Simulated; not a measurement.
# BP (F-43m) under biaxial strain in the (001) plane, part 3 of 3

Wanted: the shifts of the zone-centre modes of BP (F-43m) with strain.

DFT LDA, scalar-relativistic, plane waves, PAW; PAW set soft_1.

So far, highest optical mode at the zone centre (no LO-TO term) (cm⁻¹): step 4 (modes at rest) 821; step 6 (strain 4 %) 775.

### Step 8. Modes of this member: biaxial strain of -4 % in the (001) plane

The zone-centre modes follow for biaxial strain of -4 % in the (001) plane, with the response to a field.

input.yaml

```yaml
crystal:
  lattice:
    - [0.0, 2.1554795712, 2.2875457101]
    - [2.1554795712, 0.0, 2.2875457101]
    - [2.1554795712, 2.1554795712, 0.0]
  atoms:
    - { symbol: B, position: [0.0, 0.0, 0.0] }
    - { symbol: P, position: [0.75, 0.75, 0.75] }
kpoints:
  mp_grid: { grid: [12, 12, 12] }
hamiltonian:
  xc: lda
  pseudopotentials: { kind: paw, paw: { folder: soft_1 }, xc_functional: pbe }
scf:
  occupations: { method: fixed }
output:
  eigenvalues: true
phonons:
  method: dfpt
  dielectric: true
  rigid_motions: translations
```

Command:

```sh
$ dft run input.yaml --threads 4 --pin off --max-ram 10240MiB --backend cpu --events-out ev --progress --plain --runs-dir out
```

Numbers of over 12 decimals in the logs are rounded to 6 here.

Output:

```text
[...]
Crystal: 2 atoms, lattice volume = 21.256 Å³
Basis set: ecut = 420 eV, 403 PW (Γ), exchange–correlation on 48×48×48 points (8 copies of the dense FFT grid, shifted against one another)
Bands: 8, of which v1, the nominal top of the filled ones, is band 4 counted from 1 (3 counted from 0)
Symmetry: 8 space group operations
k-points: 868 of 1728 (irreducible under 1 space group operation, time reversal used)
[...]
optical modes at Γ + LO–TO along q̂ = [1.0000, 0.0000, 0.0000]:
      ω (cm⁻¹)  modes    IR ((D/Å)²/amu)
[...]
optical modes at Γ + LO–TO along q̂ = [0.0000, 1.0000, 0.0000]:
      ω (cm⁻¹)  modes    IR ((D/Å)²/amu)
[...]
872.88      1             1.8965
        882.33      1             2.1007
  optical modes at Γ + LO–TO along q̂ = [0.0000, 0.0000, 1.0000]:
      ω (cm⁻¹)  modes    IR ((D/Å)²/amu)
        868.89      2             4.2013
        883.87      1             1.8965
[key lines of the parts left out:]
SCF converged after 7 iterations
Free energy (F): -876.538848 eV
Fermi energy:    10.583162 eV
```

Wall time 53 s (4 threads of Arm Neoverse N1, shared host); peak memory 0.91 GiB.

Numbers from this step:

| Item | Value |
| --- | --- |
| sum-rule residual before enforcement | 2.81e-4 eV/Å² |
| miss of the charge sum rule | 8.26e-5 e |
| estimated error of the dielectric tensor | 0.02679 |
| estimated error of the Born charges | 0.005658 e |
| highest optical mode at the zone centre (no LO-TO term) | 872.9 cm⁻¹ |
| lowest optical zone-centre mode | 868.9 cm⁻¹ |
| mean high-frequency dielectric constant | 9.253 |
| largest Born charge (third of the trace) | -0.84 e |
| mean static dielectric constant | 9.522 |
| top of the zone-centre spectrum with the field | 883.9 cm⁻¹ |

Without the LO-TO term. Patterns of degenerate modes are one choice out of their space. Modes at Γ, with each element's share of the kinetic energy:

```csv
mode,frequency (cm⁻¹),symmetry,B %,P %
1,0.0,acoustic,26,74
2,0.0,acoustic,26,74
3,0.0,acoustic,26,74
4,868.9,E,74,26
5,868.9,E,74,26
6,872.9,B2,74,26
```

Transverse modes. Infrared lines, with heights relative to the strongest:

```csv
position (cm⁻¹),label,relative intensity
869,E,100
873,B2,45
```

Without the LO-TO term the lowest optical mode is real, 869 cm⁻¹, and the highest lies at 872.9 cm⁻¹.

For the highest optical mode at the zone centre (no LO-TO term), step 4 gave 821 cm⁻¹; this run, with strain -4 %, gives 873 cm⁻¹ (+6 %).

### Step 9. The series together

The members are set side by side, also those not shown above.

Stress is positive in compression; energies are extrapolated to zero smearing, and E0 is that at rest; the axis is the normal of the plane; the edges not held and the atoms are relaxed in each cell. State of the crystal along the series:

```csv
strain (%),in-plane stress (GPa),free strain along [001] (%),E - E0 (meV/atom),gap on mesh (eV),ε∞ along the axis,"ε∞ across the axis, mean",ε0 along the axis,"ε0 across the axis, mean","largest Born charge in size, a third of the trace (e)","top mode with the field, highest of q along x, y and z (cm⁻¹)"
-4,18.53,1.882,49.29,0.5985,9.853,8.953,10.1,9.232,0.84,883.9
-3,13.42,1.411,27.19,0.7388,9.667,8.993,9.893,9.241,0.7897,869.4
-2,8.641,0.9406,11.85,0.8762,9.493,9.045,9.698,9.264,0.7397,856
-1,4.173,0.4705,2.908,1.011,9.332,9.109,9.517,9.3,0.69,842.3
0,6.44e-5,0,0,1.144,9.184,9.184,9.349,9.349,0.6403,828.2
1,-3.894,-0.4693,2.799,0.9423,9.048,9.27,9.195,9.411,0.5905,815.4
2,-7.519,-0.9424,10.95,0.7463,8.924,9.368,9.055,9.485,0.5404,803.1
3,-10.89,-1.418,24.16,0.5566,8.812,9.478,8.927,9.573,0.49,791.1
4,-14.03,-1.896,42.1,0.3729,8.712,9.6,8.813,9.675,0.4391,779.7
```

Without the LO-TO term; optical modes are counted from below at rest and tracked from member to member by their patterns, and modes that stay within 0.3 cm⁻¹ of each other stand once; labels, where given, are those at rest; the edges not held and the atoms are relaxed in each cell. Optical modes along the series:

```csv
strain (%),"optical mode 1 T2, doublet (cm⁻¹)","optical mode 2 T2, singlet (cm⁻¹)"
-4,868.9,872.9
-3,857.6,859.3
-2,845.8,846.1
-1,833.6,833.3
0,820.9,820.9
1,807.8,808.9
2,794.3,797.2
3,780.5,786
4,766.2,775.2
```

Value and slope at zero strain of a cubic (a lower polynomial where under five rows exist) through the rows within 2 % of rest. Slopes at rest:

```csv
mode,frequency (cm⁻¹),shift per percent of strain (cm⁻¹),shift per GPa of compressive stress (cm⁻¹)
"optical mode 1 T2, doublet",820.9,-12.9,3.2
"optical mode 2 T2, singlet",820.9,-12.23,3.03
```

### Step 10. Results

* members: 9
* highest optical mode at the zone centre (no LO-TO term), at rest: 820.9 cm⁻¹
* biaxial modulus in the (001) plane: 403 GPa
* optical mode 1 T2, doublet, shift per percent: -12.90 cm⁻¹
* optical mode 2 T2, singlet, shift per percent: -12.23 cm⁻¹

**Reading.** The stress changes by 4.03 GPa for each percent, a biaxial modulus of 403 GPa in the (001) plane. For each percent the free edge responds with -0.47 %. The strain lowers the symmetry: the level at 820.9 cm⁻¹ splits, into 868.9 and 872.9 cm⁻¹ at -4 %. The fastest shift in the table of slopes is -12.9 cm⁻¹ for each percent (optical mode 1 T2, doublet), or 3.2 cm⁻¹ for each GPa of compressive stress. For small strain, the measured shift of a line that Raman or infrared light can see, divided by its slope, estimates the stress, if the state of stress is of this kind. For infrared-active modes these slopes hold for the transverse lines; longitudinal ones carry the field and shift otherwise. These are harmonic frequencies at zero temperature: anharmonic shifts, linewidths and thermal expansion are left out. The PAW files were made for PBE; the program adapts parts of them to the functional of the run, but their partial waves stay those of PBE, an approximation that was not tested in this session. Only the zone centre was solved, so an instability at another wavevector cannot show here.

[Logs are printed without paths, hosts, clocks, repeated set-up lines and the standing remarks that a program may print on its own settings, such as how far it seeks lower states.]

[Hosts, paths, dates, database ids (printed as entryN), source tags and the programs' standing remarks are cut or masked in the printed files.]
